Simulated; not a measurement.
## CrSBr: which magnetic order is lowest

Wanted: the moments of CrSBr and the energy of each order that was tried.

Program: an electronic-structure code. Level of theory: PBE with U = 3.5 eV on Cr d; plane-wave spin-polarised DFT, collinear, default PAW files, self-consistent single point. Results are calculated unless marked as measured.

Experimental background.

For CrSBr, orthorhombic FeOCl-type (ground CVT-grown single crystals, 1.8 K), “Dynamic Magnetic Crossover at the Origin of the Hidden-Order in van der Waals Antiferromagnet CrSBr” (2022, arxiv:2203.11785) gives, by neutron powder diffraction, Rietveld: moment (ordered moment per Cr) 3.09 ± 0.01 μB.

Most raw output is cut from this account.

## 1. The structure

Symmetry: Pmmn, No. 59, orthorhombic system. Conventional cell: a = 3.540 Å, b = 4.755 Å, c = 8.394 Å, α = 90.00°, β = 90.00°, γ = 90.00°. Nearest to Cr lie 4 S at 2.39 to 2.42 Å and 2 Br at 2.51 Å. Nearest to S lie 4 Cr at 2.39 to 2.42 Å. Br has 2 Cr at 2.51 Å nearest. Farther neighbours and most contacts between anions are not listed.

## 2. Order 1, typed as ferro ++

A self-consistent run from these starting moments shows which magnetic state they lead to.

All moments start parallel, the simplest order.

File input.yaml:

```yaml
crystal:
  lattice:
    - [3.54045614, 0.0, 0.0]
    - [0.0, 4.75547185, 0.0]
    - [0.0, 0.0, 8.39404235]
  atoms:
    - { symbol: Cr, position: [0.5, 0.0, 0.8787434], spin: 3.0 }
    - { symbol: Cr, position: [0.0, 0.5, 0.1212566], spin: 3.0 }
    - { symbol: S, position: [0.5, 0.5, 0.92950143] }
    - { symbol: S, position: [0.0, 0.0, 0.07049857] }
    - { symbol: Br, position: [0.0, 0.0, 0.66595786] }
    - { symbol: Br, position: [0.5, 0.5, 0.33404214] }
magnetization:
  spin_polarized: true
kpoints:
  mp_grid: { grid: [8, 6, 4] }
hamiltonian:
  xc: pbe
  hubbard: { sites: [{ species: Cr, l: d, u_eff: 3.5 }] }
scf:
  occupations: { method: fermi_dirac, width: 0.1 }
checkpoint:
  write: ground.run
  compress: false
  write_wavefunctions: false
  write_every: 100000
```

Launch:

```sh
dft run input.yaml --threads 4 --pin off --max-ram 8192MiB --backend cpu --events-out ev --progress --plain --runs-dir out
```

Run time: 16 s. Hardware: 4 threads of Arm Neoverse V2, shared host; peak memory 0.84 GiB.

Site moment by atom:

```csv
atom,site moment (μB)
Cr1,2.94
Cr2,2.94
S3,-0.22
S4,-0.22
Br5,-0.07
Br6,-0.07
```

The run ends ferromagnetic, with moments up to 2.94 μB.

## 3. Order 2, typed as antiferro +−

Opposed moments come next; the k mesh has the same density, so that energies compare.

To compare like with like, the orbital state of the lowest run so far is carried over.

File input.yaml:

```yaml
crystal:
  lattice:
    - [3.54045614, 0.0, 0.0]
    - [0.0, 4.75547185, 0.0]
    - [0.0, 0.0, 8.39404235]
  atoms:
    - { symbol: Cr, position: [0.5, 0.0, 0.8787434], spin: 3.0 }
    - { symbol: Cr, position: [0.0, 0.5, 0.1212566], spin: -3.0 }
    - { symbol: S, position: [0.5, 0.5, 0.92950143] }
    - { symbol: S, position: [0.0, 0.0, 0.07049857] }
    - { symbol: Br, position: [0.0, 0.0, 0.66595786] }
    - { symbol: Br, position: [0.5, 0.5, 0.33404214] }
magnetization:
  spin_polarized: true
kpoints:
  mp_grid: { grid: [8, 6, 4] }
hamiltonian:
  xc: pbe
  hubbard:
    occupation_matrices:
      a0_more:
        matrix:
          - [0.8624, 0.0, 0.0, -0.2133, 0.0]
          - [0.0, 0.5312, 0.0, 0.0, 0.0]
          - [0.0, 0.0, 0.9813, 0.0, 0.0]
          - [-0.2133, 0.0, 0.0, 0.6224, 0.0]
          - [0.0, 0.0, 0.0, 0.0, 0.9875]
      a0_less:
        matrix:
          - [0.102, 0.0, 0.0, 0.0764, 0.0]
          - [0.0, 0.2507, 0.0, 0.0, 0.0]
          - [0.0, 0.0, 0.0604, 0.0, 0.0]
          - [0.0764, 0.0, 0.0, 0.2002, 0.0]
          - [0.0, 0.0, 0.0, 0.0, 0.0609]
      a1_more:
        matrix:
          - [0.8624, 0.0, 0.0, -0.2133, 0.0]
          - [0.0, 0.5312, 0.0, 0.0, 0.0]
          - [0.0, 0.0, 0.9813, 0.0, 0.0]
          - [-0.2133, 0.0, 0.0, 0.6224, 0.0]
          - [0.0, 0.0, 0.0, 0.0, 0.9875]
      a1_less:
        matrix:
          - [0.102, 0.0, 0.0, 0.0764, 0.0]
          - [0.0, 0.2507, 0.0, 0.0, 0.0]
          - [0.0, 0.0, 0.0604, 0.0, 0.0]
          - [0.0764, 0.0, 0.0, 0.2002, 0.0]
          - [0.0, 0.0, 0.0, 0.0, 0.0609]
    sites:
      - { site: 0, l: d, u_eff: 3.5, starting_ns: [{ spin: up, occupation_matrix: a0_more }, { spin: down, occupation_matrix: a0_less }] }
      - { site: 1, l: d, u_eff: 3.5, starting_ns: [{ spin: up, occupation_matrix: a1_less }, { spin: down, occupation_matrix: a1_more }] }
scf:
  occupations: { method: fermi_dirac, width: 0.1 }
  lower_state_search: "off"
checkpoint:
  write: ground.run
  compress: false
  write_wavefunctions: false
  write_every: 100000
```

Wall time 23 s (4 threads); peak memory 0.81 GiB; 88 s of CPU time.

Site moment by atom:

```csv
atom,site moment (μB)
Cr1,2.89
Cr2,-2.89
S3,0.04
S4,-0.04
Br5,-0.05
Br6,0.05
```

The run ends antiferromagnetic, with moments up to 2.89 μB, 20.4 meV an atom above the first run in free energy.

## 4. Run 3 (antiferro q=(1/2,1/2,0) +−+−)

Wavevectors q are in fractions of the reciprocal vectors of the first cell as typed.

The shells start from the occupation matrices of the lowest run so far, in the hope that the orders share one orbital state.

This order needs a doubled cell of 12 atoms.

Edit input.yaml of step 3 so:

```diff
@@ -2,11 +2,17 @@
   lattice:
-    - [3.54045614, 0.0, 0.0]
-    - [0.0, 4.75547185, 0.0]
+    - [7.08091228, 0.0, 0.0]
+    - [3.54045614, 4.75547185, 0.0]
     - [0.0, 0.0, 8.39404235]
   atoms:
-    - { symbol: Cr, position: [0.5, 0.0, 0.8787434], spin: 3.0 }
-    - { symbol: Cr, position: [0.0, 0.5, 0.1212566], spin: -3.0 }
+    - { symbol: Cr, position: [0.25, 0.0, 0.8787434], spin: 3.0 }
+    - { symbol: Cr, position: [0.75, 0.0, 0.8787434], spin: -3.0 }
+    - { symbol: Cr, position: [0.75, 0.5, 0.1212566], spin: 3.0 }
+    - { symbol: Cr, position: [0.25, 0.5, 0.1212566], spin: -3.0 }
+    - { symbol: S, position: [0.0, 0.5, 0.92950143] }
     - { symbol: S, position: [0.5, 0.5, 0.92950143] }
     - { symbol: S, position: [0.0, 0.0, 0.07049857] }
+    - { symbol: S, position: [0.5, 0.0, 0.07049857] }
     - { symbol: Br, position: [0.0, 0.0, 0.66595786] }
+    - { symbol: Br, position: [0.5, 0.0, 0.66595786] }
+    - { symbol: Br, position: [0.0, 0.5, 0.33404214] }
     - { symbol: Br, position: [0.5, 0.5, 0.33404214] }
@@ -15,3 +21,3 @@
 kpoints:
-  mp_grid: { grid: [8, 6, 4] }
+  mp_grid: { grid: [5, 6, 3] }
 hamiltonian:
@@ -50,3 +56,5 @@
       - { site: 0, l: d, u_eff: 3.5, starting_ns: [{ spin: up, occupation_matrix: a0_more }, { spin: down, occupation_matrix: a0_less }] }
-      - { site: 1, l: d, u_eff: 3.5, starting_ns: [{ spin: up, occupation_matrix: a1_less }, { spin: down, occupation_matrix: a1_more }] }
+      - { site: 1, l: d, u_eff: 3.5, starting_ns: [{ spin: up, occupation_matrix: a0_less }, { spin: down, occupation_matrix: a0_more }] }
+      - { site: 2, l: d, u_eff: 3.5, starting_ns: [{ spin: up, occupation_matrix: a1_more }, { spin: down, occupation_matrix: a1_less }] }
+      - { site: 3, l: d, u_eff: 3.5, starting_ns: [{ spin: up, occupation_matrix: a1_less }, { spin: down, occupation_matrix: a1_more }] }
 scf:
```

Run time: 17 s. Hardware: 4 threads; peak memory 1.6 GiB.

Site moment by atom:

```csv
atom,site moment (μB)
Cr1,2.89
Cr2,-2.89
Cr3,2.89
Cr4,-2.89
S5,0.00
S6,0.00
S7,0.00
S8,0.00
Br9,0.00
Br10,0.00
Br11,0.00
Br12,0.00
```

The run ends antiferromagnetic, with moments up to 2.89 μB, 22.6 meV an atom above the first run in free energy.

## 5. Start 4: antiferro q=(0,1/2,0) +−+−

The shells start from the occupation matrices of the lowest run so far, in the hope that the orders share one orbital state.

The cell is doubled to 12 atoms to hold this order.

This run holds the same structure in another cell (a 7.081 → 3.540 Å, b 5.929 → 9.511 Å, γ 53.3 → 90.0°).

input.yaml, the sections that differ from step 4:

```yaml
crystal:
  lattice:
    - [3.54045614, 0.0, 0.0]
    - [0.0, 9.5109437, 0.0]
    - [0.0, 0.0, 8.39404235]
  atoms:
    - { symbol: Cr, position: [0.5, 0.0, 0.8787434], spin: 3.0 }
    - { symbol: Cr, position: [0.5, 0.5, 0.8787434], spin: -3.0 }
    - { symbol: Cr, position: [0.0, 0.25, 0.1212566], spin: 3.0 }
    - { symbol: Cr, position: [0.0, 0.75, 0.1212566], spin: -3.0 }
    - { symbol: S, position: [0.5, 0.25, 0.92950143] }
    - { symbol: S, position: [0.5, 0.75, 0.92950143] }
    - { symbol: S, position: [0.0, 0.0, 0.07049857] }
    - { symbol: S, position: [0.0, 0.5, 0.07049857] }
    - { symbol: Br, position: [0.0, 0.0, 0.66595786] }
    - { symbol: Br, position: [0.0, 0.5, 0.66595786] }
    - { symbol: Br, position: [0.5, 0.25, 0.33404214] }
    - { symbol: Br, position: [0.5, 0.75, 0.33404214] }
kpoints:
  mp_grid: { grid: [8, 3, 4] }
# magnetization, hamiltonian, scf, checkpoint: as in step 4
```

The job ended after 18 s (4 threads; peak memory 1.6 GiB).

The run ends antiferromagnetic, with moments up to 2.93 μB, 13.2 meV an atom above the first run in free energy.

## 6. Run 5 (antiferro q=(1/2,0,0) +−+−)

The shells start from the occupation matrices of the lowest run so far, in the hope that the orders share one orbital state.

This order needs a doubled cell of 12 atoms.

This run holds the same structure in another cell (a 3.540 → 7.081 Å, b 9.511 → 4.755 Å).

input.yaml, the sections that differ from step 5:

```yaml
crystal:
  lattice:
    - [7.08091228, 0.0, 0.0]
    - [0.0, 4.75547185, 0.0]
    - [0.0, 0.0, 8.39404235]
  atoms:
    - { symbol: Cr, position: [0.25, 0.0, 0.8787434], spin: 3.0 }
    - { symbol: Cr, position: [0.75, 0.0, 0.8787434], spin: -3.0 }
    - { symbol: Cr, position: [0.0, 0.5, 0.1212566], spin: 3.0 }
    - { symbol: Cr, position: [0.5, 0.5, 0.1212566], spin: -3.0 }
    - { symbol: S, position: [0.25, 0.5, 0.92950143] }
    - { symbol: S, position: [0.75, 0.5, 0.92950143] }
    - { symbol: S, position: [0.0, 0.0, 0.07049857] }
    - { symbol: S, position: [0.5, 0.0, 0.07049857] }
    - { symbol: Br, position: [0.0, 0.0, 0.66595786] }
    - { symbol: Br, position: [0.5, 0.0, 0.66595786] }
    - { symbol: Br, position: [0.25, 0.5, 0.33404214] }
    - { symbol: Br, position: [0.75, 0.5, 0.33404214] }
kpoints:
  mp_grid: { grid: [4, 6, 4] }
# magnetization, hamiltonian, scf, checkpoint: as in step 5
```

Run time: 27 s. Hardware: 4 threads; peak memory 1.8 GiB; 1.7 min of CPU time.

The run ends antiferromagnetic, with moments up to 2.88 μB, 19.7 meV an atom above the first run in free energy.

## 7. Ranking

Lowest of the starts tried; no proof of the ground state. Ranking, by row:

```csv
typed order,final state,order kept,energy over the lowest (meV an atom),energy (meV a magnetic atom),largest moment (μB),net moment (μB a cell),atoms
ferro ++,ferromagnetic,yes,0,0,2.942,6.001,6
"antiferro q=(0,1/2,0) +-+-",antiferromagnetic,yes,13.19,39.56,2.931,0,12
"antiferro q=(1/2,0,0) +-+-",antiferromagnetic,yes,19.72,59.16,2.877,0,12
antiferro +-,antiferromagnetic,yes,20.38,61.15,2.887,0,6
"antiferro q=(1/2,1/2,0) +-+-",antiferromagnetic,yes,22.55,67.65,2.89,0,12
```

## 8. Against a Heisenberg model

Couplings from a run on the lowest state (constrained moments), the nearest shells, then any above a tenth of the largest J:

```csv
pair,distance (Å),mean J (meV),range within the shell (meV)
Cr–Cr,3.54,7.92,0
Cr–Cr,3.60,7.44,0
Cr–Cr,4.76,2.79,0
Cr–Cr,5.93,-0.133,0
Cr–Cr,6.16,0.0609,0
Cr–Cr,7.02,0.0287,0
Cr–Cr,7.08,-0.622,0
Cr–Cr,7.63,0.420,0
```

With E = −Σ J e·e over ordered pairs, summed pair by pair out to 11.94 Å, the orders cost (meV a magnetic atom):

```csv
typed order,self-consistent,from the couplings
ferro ++,0.0,0.0
"antiferro q=(0,1/2,0) +-+-",39.6,41.9
"antiferro q=(1/2,0,0) +-+-",59.2,62.5
antiferro +-,61.2,63.6
"antiferro q=(1/2,1/2,0) +-+-",67.7,74.7
```

## 9. Results

```json
{
  "lowest state found": "ferromagnetic (typed ferro ++)",
  "largest site moment in that state": "2.94 μB",
  "net moment a cell in that state": "6 μB",
  "next state": "antiferromagnetic, 39.6 meV a magnetic atom higher"
}
```

Of the runs that finished, the ferromagnetic state from the start «ferro ++» lies lowest, with moments up to 2.94 μB, 40 meV a magnetic atom below the next, an antiferromagnetic state. The moments on Cr change by no more than 3 % between the orders, so they keep their size. The couplings rank the orders as the self-consistent runs do; the largest miss is 7.08 meV, on an order at 67.7 meV.

**Limits.** The k meshes of the cells are not all equivalent, which blurs small differences. Only 5 distinct collinear end states were compared; further patterns, canted and longer-period orders are not in the ranking. Computed site moments are spin alone, inside a sphere; measured ones hold the orbital part as well. The cell is a computed entry of a database, at its computed volume; whether it is the phase that this substance takes at low temperature was not checked, so the results belong to this structure alone.

Calculation against experiment:

```
        quantity  measured  PBE with U = 3.5 eV on Cr d
moment (Cr) (μB)      3.09                2.94 (-4.8 %)
```

Measured values from arxiv:2203.11785 (2022).

Verdict: The moment is off by -4.8 %. No cell relaxation is part of this session.

[Logs and program files are shortened in this print: banners, set-up blocks, solver, clock and traceback lines can be left out without a mark of their own.]

[Logs are printed without paths, hosts, clocks, repeated set-up lines and the standing remarks that a program may print on its own settings, such as how far it seeks lower states.]

[Hosts, paths, dates, database ids (printed as entryN), source tags and the programs' standing remarks are cut or masked in the printed files.]

[Where a cell is said to come from a database of computed structures, the database is the Materials Project.]
